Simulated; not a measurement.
# SrRh2 (Fd-3m): Migdal–Eliashberg transition temperature

Aim: the phonon-mediated transition temperature of SrRh2 (Fd-3m) at ambient pressure, over a range of μ*. The cell shown first is a relaxed one, from steps not shown here.

Calculated with an electronic-structure code; DFT PBEsol, scalar-relativistic, plane waves, PAW.

Experimental background.

For SrRh2 (polycrystalline, small amount of impurity), “Strong-coupling superconductivity of SrIr2 and SrRh2: Phonon engineering of metallic Ir and Rh” (2021, arxiv:2108.03692) gives, by specific heat: superconducting transition temperature (bulk Tc from specific heat anomaly) 5.41 K.

In doubt: the program doubts the meshes or the phonons of the coupling sums, which bears on λ, Tc and transport values.

## (1) The cell after earlier relaxation steps

It takes space group Fd-3m (No. 227, cubic). The conventional cell has a = 7.623 Å, b = 7.623 Å, c = 7.623 Å, α = 90.00°, β = 90.00°, γ = 90.00°. Sr has 12 Rh at 3.16 Å and 4 Sr at 3.30 Å nearest. Rh has 6 Rh at 2.70 Å and 6 Sr at 3.16 Å nearest. Farther neighbours are not listed.

## (2) Electron–phonon run: q 3×3×3, k 9×9×9, scattering 12×12×12

The run that gives the couplings also evaluates McMillan's and Allen and Dynes's formulas and, where asked, the Eliashberg equations, over a range of μ*.

Contents of input.yaml:

```yaml
crystal:
  lattice:
    - [0.0, 3.811685918, 3.811685918]
    - [3.811685918, 0.0, 3.811685918]
    - [3.811685918, 3.811685918, 0.0]
  atoms:
    - { symbol: Sr, position: [0.0, 0.0, 0.0] }
    - { symbol: Sr, position: [0.25, 0.25, 0.25] }
    - { symbol: Rh, position: [0.625, 0.625, 0.625] }
    - { symbol: Rh, position: [0.125, 0.625, 0.625] }
    - { symbol: Rh, position: [0.625, 0.625, 0.125] }
    - { symbol: Rh, position: [0.625, 0.125, 0.625] }
kpoints:
  mp_grid: { grid: [9, 9, 9] }
hamiltonian:
  xc: pbesol
scf:
  occupations: { method: methfessel_paxton, width: 0.2 }
output:
  eigenvalues: true
phonons:
  method: dfpt
  qmesh: [3, 3, 3]
  temperatures: { t_max: 1000, t_step: 50 }
  qpath:
    path:
      - [[0.0, 0.0, 0.0], [0.5, 0.0, 0.5], [0.625, 0.25, 0.625]]
      - [[0.375, 0.375, 0.75], [0.0, 0.0, 0.0], [0.5, 0.5, 0.5], [0.5, 0.25, 0.75], [0.5, 0.0, 0.5]]
    npoints: 6
  electrical_resistivity:
    mesh: [12, 12, 12]
    temperatures: [20.0, 50.0, 80.0, 100.0, 150.0, 200.0, 273.0, 300.0, 400.0, 500.0, 600.0, 800.0]
  superconductivity: { mesh: [12, 12, 12] }
```

The run is started by

```bash
> dft run input.yaml --threads 16 --pin off --max-ram 61440MiB --backend cuda --events-out ev --progress --plain --runs-dir out --max-vram 78GiB
```

Numbers of over 12 decimals in the logs are rounded to 6 here.

What it wrote:

```text
Warning: phonons: the dynamical matrix that this run interpolates holds no multipole term above the dipole-dipole one, and a site of this crystal is no centre of inversion, so its interpolated transverse optical and acoustic branches and sound speeds can stay off near Gamma, and the density of states and the thermodynamics with them. What a run solves at a wave vector of phonons.qpoints, Gamma apart, where the deck admits one, is free of this, and under fd what a larger phonons.supercell samples
Engine: dft, aarch64-unknown-linux-gnu
Pseudopotentials: kind: paw
Pseudopotential: Sr, paw, valence charge 10, recommended cutoff 420 eV (normal), Sr.paw
Pseudopotential: Rh, paw, valence charge 17, recommended cutoff 420 eV (normal), Rh.paw
Functional definition: PBEsol
  exchange = pbesol_x
  correlation = pbesol_c
concurrent solve slots: 12 of 16 are kept, ahead of what memory takes: no pass of the eigensolver takes more rounds on 12
[...]
Crystal: 6 atoms, lattice volume = 110.760 Å³
Basis set: ecut = 420 eV, 2109 PW (Γ), exchange–correlation on 80×80×80 points (8 copies of the dense FFT grid, shifted against one another)
Bands: 53, of which v1, the nominal top of the filled ones, is band 44 counted from 1 (43 counted from 0)
Symmetry: 48 space group operations
k-points: 35 of 729
Non-local potential: Sr, projectors of the file, l = 0: 3, l = 1: 2, l = 2: 2
Non-local potential: Rh, projectors of the file, l = 0: 3, l = 1: 2, l = 2: 2, l = 3: 1
PAW form: soft (Blöchl's): semilocal exchange-correlation on the pseudo side does not see the compensation charge
PAW frozen core: Sr, regenerated for the run's functional, and the local potential with it (the file was generated under x = pbe(κ = 0.804, μ = 0.219515), c = pbe(β = 0.066725))
PAW frozen core: Rh, regenerated for the run's functional, and the local potential with it (the file was generated under x = pbe(κ = 0.804, μ = 0.219515), c = pbe(β = 0.066725))
PAW one-centre angular grid: Sr, 110 points (default); XC on 64 Gauss nodes
PAW one-centre angular grid: Rh, 590 points (default); XC on 64 Gauss nodes
Initial density: superposition of atomic densities (neutral atoms: chi_scale 0, normalization atom), corrected by the library's trained network
Initial wavefunctions: pseudopotential atomic-orbital guess
[...]
Functional: x = pbesol(κ = 0.804, μ = 0.123457), c = pbesol(β = 0.046)
SCF iter   1: F=—  HF=-32340.647465 eV  |F-HF|=—  |Δ(HF+E_count)|=         —  Δρ=8.80e-3  dr2=1.62e-2  ethr=1.77e-3  ⟨swp⟩=8.3  Hψ=7832  notcnv=0
preconditioner: auto → Kerker (q_TF=auto, 2.626 Å⁻¹)  [metal: Δε(μ)=0.005 eV  Ē_g=7.958 eV  σ=0.200 eV  W_gap=0.02  n_scr=26 (ndim 8)  ℏωp=25.4 eV  f_vac=0.000  D(μ)=7.81/eV (n_scr^D=64)]
SCF iter   2: F=—  HF=-32340.651788 eV  |F-HF|=—  |Δ(HF+E_count)|=   4.32e-3  S|Δr|=    0.00e0  Δρ=4.79e-3  dr2=8.39e-3  ethr=1.84e-5  ⟨swp⟩=3.0  Hψ=3979  notcnv=0
[...]
SCF iter  11: F=-32340.650229 eV  HF=-32340.650229 eV  |F-HF|=0.00e0  |Δ(HF+E_count)|=  2.91e-11  S|Δr|=    0.00e0  Δρ=3.01e-8  dr2=5.22e-13  ethr=1.00e-12  ⟨swp⟩=10.4  Hψ=8777  notcnv=0
SCF 1 converged in 11 iterations: F = -32340.650229 eV  dr2 = 5.22e-13
[...]
concurrent solve slots: 12 of 16 are kept, ahead of what memory takes: no pass of the eigensolver takes more rounds on 12
[...]
eigensolver tolerance schedule: the retry pair's looser diagonalisation over-reported the residual by 199765.62 of it (diagonalisation noise at an unbounded share of the residual, at the tolerance the schedule requests for it); recorded, not acted on — ethr = c·dr2/N_el stays at c = 1.0e-1
[...]
SCF 2 converged in 10 iterations: F = -32340.650229 eV  dr2 = 4.36e-14
[...]
SCF 3 converged in 11 iterations: F = -32340.650229 eV  dr2 = 5.33e-13
[...]
SCF converged after 11 iterations
[...]
mean free path at 500 K (of a tensor a third of its trace): 0.908 nm by what each carries, 0.283 by the Fermi surface alone
  Hall coefficient in a weak field at 500 K (a third of the trace): 1.345e-9 m³/C (as a tensor it moves by 1.1 % between the two finest meshes); by each state's relaxation time: 1.393e-9 m³/C; by a constant relaxation time: 4.632e-10 m³/C
  mean free path at 600 K (of a tensor a third of its trace): 0.862 nm by what each carries, 0.263 by the Fermi surface alone
  Hall coefficient in a weak field at 600 K (a third of the trace): 1.242e-9 m³/C (as a tensor it moves by 2.5 % between the two finest meshes); by each state's relaxation time: 1.272e-9 m³/C; by a constant relaxation time: 4.481e-10 m³/C
  mean free path at 800 K (of a tensor a third of its trace): 0.767 nm by what each carries, 0.238 by the Fermi surface alone
  Hall coefficient in a weak field at 800 K (a third of the trace): 1.024e-9 m³/C (as a tensor it moves by 7.4 % between the two finest meshes); by each state's relaxation time: 1.029e-9 m³/C; by a constant relaxation time: 4.106e-10 m³/C
  the resistivity times a path that all electrons share, by the Fermi surface of the deck's mesh alone (a third of the trace): 9.781e-16 Ω·m²
  not converged in the mesh (λ; λ_tr; the resistivity at 20 K by 4.15 %; the resistivity at 50 K by 2.67 %; the resistivity at 273 K by 5.47 %; the resistivity at 300 K by 7.19 %; the resistivity at 400 K by 14.38 %; the resistivity at 500 K by 21.50 %; the resistivity at 600 K by 27.84 %; the resistivity at 800 K by 37.31 %): between neighbouring meshes, the two finest first, λ moves by 16.15 % and 223.47 %, λ_tr by [...]
  vibrations of 27 cells: unjudged by the run; compare a larger repeat
  the changes of the potential over all sites missed a rigid shift's by 0.00 % (the site terms' by 0.00 %)
  at the force constants' own smearing the fine mesh and the k-points of their solves give squared frequencies that differ by 80.0 % of the larger at the most, at (0, 0.3333, 0.3333)
--- Superconductivity: potentials and phonons of a 3×3×3 supercell ---
           mesh         λ    ħω_log (meV)  μ* declared at (meV)
       12×12×12    5.2280           4.623                6.724
          6×6×6    6.0724           3.913                6.383
          3×3×3   19.6426           5.639                7.751
  λ by the species' shares of the modes' patterns: Sr 0.8573, Rh 4.3708
  with the Fermi level up to 28.1 meV (the hardest mode) off, states and modes as they are: density of states 4.3510 to 5.5202 /eV of one spin and cell, λ 4.2438 to 5.9205
  transition temperature on the deck's mesh (K), isotropic and anisotropic, restricted to the Fermi surface (FSR) and over the full bandwidth (FBW), and the last with the density of states resolved in a narrower window:
        μ*   McMillan   Allen–Dynes      iso. FSR      iso. FBW    aniso. FSR    aniso. FBW  narrow window
      0.08     11.885        22.267        22.133        21.684        22.177        21.871         21.956
      0.10     11.610        21.058        21.018        20.616        21.065        20.806         20.868
      0.12     11.332        19.938        19.927        19.565        19.976        19.758         19.801
      0.13     11.192        19.407        19.390        19.046        19.441        19.241         19.277
      0.14     11.051        18.896        18.861        18.533        18.913        18.729         18.758
      0.16     10.766        17.923        17.824        17.525        17.879        17.722         17.743
      0.20     10.189        16.158        15.845        15.586        15.907        15.786         15.802
  isotope coefficients −∂ln Tc/∂ln M under μ* = 0.13, the force constants as they are, of the isotropic transitions restricted to the Fermi surface and over the full bandwidth: Sr 0.027 and 0.027, Rh 0.450 and 0.444
  gaps at the Fermi level over the full bandwidth under μ* = 0.1, 5.202 K: 2.495 to 5.407 meV
  gaps at the Fermi level over the full bandwidth under μ* = 0.13, 4.810 K: 2.129 to 4.993 meV
  gaps at the Fermi level over the full bandwidth under μ* = 0.16, 4.430 K: 1.779 to 4.586 meV
  not converged in the mesh (λ): between neighbouring meshes, the two finest first, λ moves by 16.15 % and 223.47 % and the anisotropic transition temperature over the full bandwidth at μ* = 0.13 by 0.36 % and 146.72 %; converged means that the two finest part by at most 2.00 % and 5.00 %
  vibrations of 27 cells: unjudged by the run; compare a larger repeat
  the changes of the potential over all sites missed a rigid shift's by 0.00 % (the site terms' by 0.00 %)
  at the force constants' own smearing the fine mesh and the k-points of their solves give squared frequencies that differ by 80.0 % of the larger at the most, at (0, 0.3333, 0.3333)
```

The job ended after 93 s (1 × NVIDIA GB200 with 16 threads of Arm Neoverse V2, shared host; peak memory 6.8 GiB).

This step gave:

* volume per atom: 18.46 Å³/atom
* metallic on mesh: yes
* gap on the k-mesh: 0 eV
* zero-point energy: 0.1318 eV/cell
* share of imaginary modes in the plain interpolation between solved wavevectors: 0.0016
* highest frequency, solved or plainly interpolated: 226.9 cm⁻¹
* Debye temperature (second moment): 234 K
* resistivity at 300 K: 262.8 μΩ cm
* coupling constant λ: 5.228
* density of states at the Fermi level: 5.114 states/eV a spin and cell
* log mean phonon energy ħω_log: 4.623 meV
* transport coupling constant λ_tr: 4.597, 4.597, 4.597 (xx, yy, zz)
* Drude plasma energy: 3.961, 3.961, 3.961 eV (xx, yy, zz)
* resistivity times mean free path: 9.781, 9.781, 9.781 × 10⁻¹⁶ Ω m² (xx, yy, zz)
* second-moment phonon energy ħω₂: 6.724 meV

Transition temperatures:

```
  μ*  McMillan Tc (K)  Allen–Dynes Tc (K)  isotropic Fermi-surface Tc (K)  isotropic full bandwidth Tc (K)  anisotropic Fermi-surface Tc (K)  anisotropic full bandwidth Tc (K)  anisotropic narrow window Tc (K)
0.08             11.9                22.3                            22.1                             21.7                              22.2                               21.9                                22
 0.1             11.6                21.1                              21                             20.6                              21.1                               20.8                              20.9
0.12             11.3                19.9                            19.9                             19.6                                20                               19.8                              19.8
0.13             11.2                19.4                            19.4                               19                              19.4                               19.2                              19.3
0.14             11.1                18.9                            18.9                             18.5                              18.9                               18.7                              18.8
0.16             10.8                17.9                            17.8                             17.5                              17.9                               17.7                              17.7
 0.2             10.2                16.2                            15.8                             15.6                              15.9                               15.8                              15.8
```

The Eliashberg function α²F has structure finer than the step of the table below, so its rows give means over 1 meV, whole bins alone (the curve runs from 0.11 to 28.0 meV). Peaks (meV: height): α²F 4.5: 2.34, 8.2: 1.47, 13.7: 0.738; α²F tr 4.5: 2.00, 8.2: 1.18, 12.8: 0.775, 13.7: 1.03, 14.4: 0.838.

The Eliashberg function α²F by phonon energy; means over each step:

```csv
phonon energy (meV),α²F,α²F tr
1,6.6e-5,1.8e-5
2,0.579,0.423
3,1.72,1.41
4,2.23,1.96
5,1.57,1.31
6,1.05,0.851
7,0.985,0.853
8,1.06,0.897
9,0.966,0.894
10,0.732,0.710
11,0.694,0.713
12,0.468,0.553
13,0.481,0.614
14,0.540,0.730
15,0.408,0.610
16,0.299,0.427
17,0.186,0.215
18,0.156,0.183
19,0.0838,0.113
20,0.140,0.182
21,0.193,0.243
22,0.0913,0.118
23,0.0464,0.0537
24,0.0708,0.0756
25,0.0570,0.0523
26,0.0257,0.0240
27,0.0126,0.0119
```

The Eliashberg function α²F has structure finer than the step of the table below, so its rows give means over 1 meV, whole bins alone (the curve runs from 0.11 to 28.0 meV). Peaks (meV: height): α²F 4.5: 2.34, 8.2: 1.47, 13.7: 0.738; Sr 4.5: 0.354, 8.2: 0.293, 9.3: 0.201, 12.6: 0.162, 14.8: 0.139, 17.5: 0.114, 21.4: 0.143; Rh 4.5: 1.98, 8.2: 1.18, 13.7: 0.642.

Table of Eliashberg function α²F by phonon energy; means over each step:

```csv
phonon energy (meV),α²F,Sr,Rh
1,6.6e-5,1.8e-5,4.8e-5
2,0.579,0.0792,0.500
3,1.72,0.238,1.49
4,2.23,0.315,1.92
5,1.57,0.246,1.33
6,1.05,0.173,0.872
7,0.985,0.173,0.812
8,1.06,0.216,0.845
9,0.966,0.206,0.759
10,0.732,0.145,0.587
11,0.694,0.122,0.572
12,0.468,0.0956,0.372
13,0.481,0.101,0.380
14,0.540,0.0918,0.448
15,0.408,0.0985,0.309
16,0.299,0.0915,0.207
17,0.186,0.0915,0.0944
18,0.156,0.0691,0.0868
19,0.0838,0.0311,0.0527
20,0.140,0.0697,0.0700
21,0.193,0.101,0.0917
22,0.0913,0.0574,0.0339
23,0.0464,0.00180,0.0446
24,0.0708,0.00110,0.0697
25,0.0570,7.6e-4,0.0563
26,0.0257,2.6e-4,0.0255
27,0.0126,8.0e-5,0.0126
```

Anisotropic full-bandwidth solution, weighted at the Fermi level. Gaps:

```
 mu*  T (K)  mean gap (meV)  5 % (meV)  95 % (meV)  mean Z
 0.1    5.2               5       4.62        5.21     4.3
 0.1   10.4            4.73       4.41        4.91    4.51
 0.1   15.6            3.81        3.6        3.93    5.12
 0.1   18.7            2.57       2.44        2.64    5.66
0.13   4.81            4.59       4.22         4.8    4.41
0.13   9.62            4.36       4.03        4.54    4.59
0.13   14.4            3.52        3.3        3.64    5.16
0.13   17.3            2.38       2.25        2.45    5.68
0.16   4.43             4.2       3.82        4.41    4.52
0.16   8.86            3.99       3.66        4.17    4.67
0.16   13.3            3.23          3        3.36     5.2
0.16   15.9            2.19       2.05        2.26     5.7
```

The dTc/da2F by phonon energy:

```csv
phonon energy (meV),dTc/da2F (K/meV)
1,-
2,0.392
3,0.597
4,0.765
5,0.902
6,1.01
7,1.09
8,1.14
9,1.18
10,1.2
11,1.2
12,1.2
13,1.19
14,1.18
15,1.16
16,1.14
17,1.11
18,1.08
19,1.06
20,1.03
21,1.01
22,0.983
23,0.957
24,0.932
25,0.908
26,0.883
27,0.860
```

The share of the Fermi-level states by lambda of a state:

```csv
lambda of a state,share of the Fermi-level states
1.22,0.0018
1.49,0.0021
1.75,9.0e-4
2.01,0.0021
2.27,0.0045
2.53,0.0061
2.80,0.0022
3.06,0.0021
3.32,0.0203
3.58,0.0113
3.84,1.0e-4
4.11,0.0132
4.37,0.0345
4.63,0.161
4.89,0.0344
5.16,0.189
5.42,0.277
5.68,0.102
5.94,0.0016
6.20,0.0098
6.47,0.0968
6.73,7.0e-4
6.99,0
7.25,0.0271
```

## (3) Outcome

```
meshes                                 : q 3×3×3, k 9×9×9, scattering 12×12×12
coupling constant λ                    : 5.23
log mean phonon energy ħω_log          : 4.62 meV
Allen–Dynes Tc at μ* = 0.1             : 21.1 K
Allen–Dynes Tc at μ* = 0.13            : 19.4 K
anisotropic Eliashberg Tc at μ* = 0.1  : 20.8 K
anisotropic Eliashberg Tc at μ* = 0.13 : 19.2 K
```

What this shows: In the last run (PBEsol, q 3×3×3, k 9×9×9, scattering 12×12×12), with λ = 5.2 and ħω_log = 4.62 meV, Tc at μ* = 0.13 is 11 K by McMillan's formula, 19 K by Allen and Dynes's and 19 K by the anisotropic Eliashberg equations. Raising μ* from 0.10 to 0.16 lowers the Allen–Dynes value from 21 to 18 K. The mean gap at a quarter of Tc gives 2Δ/k_B Tc = 5.55, against 3.53 in weak-coupling theory. By the run's own test λ is not converged in the fine mesh: it moves by 16 % between the two finest. The run's transport test calls it not converged in the mesh; ρ(300 K) moves by 7 % in the component that moves most. In 1 of the runs shown, the last among them, the interpolated phonons dip below zero somewhere, which the program warns of. μ* is a typed number, phonons are harmonic, and spin fluctuations are left out; at μ* = 0.13 McMillan's formula turns 1 % in λ into about 0.26 % in Tc.

Computed beside measured:

```
                                                   quantity  measured  Allen–Dynes, PBEsol, q 3×3×3, fine 12×12×12  Eliashberg, PBEsol, q 3×3×3, fine 12×12×12
superconducting transition temperature (μ* = 0.13) (kelvin)      5.41                             19.40 (+258.6 %)                            19.20 (+254.9 %)
```

Measured values from arxiv:2108.03692 (2021).

**Verdict.** For the superconducting transition temperature, of the levels listed nearest comes Eliashberg, PBEsol, q 3×3×3, fine 12×12×12 (+254.9 %) and farthest Allen–Dynes, PBEsol, q 3×3×3, fine 12×12×12 (+258.6 %). Limits of convergence are named above.

[Logs are printed without paths, hosts, clocks, repeated set-up lines and the standing remarks that a program may print on its own settings, such as how far it seeks lower states.]

[Hosts, paths, dates, database ids (printed as entryN), source tags and the programs' standing remarks are cut or masked in the printed files.]
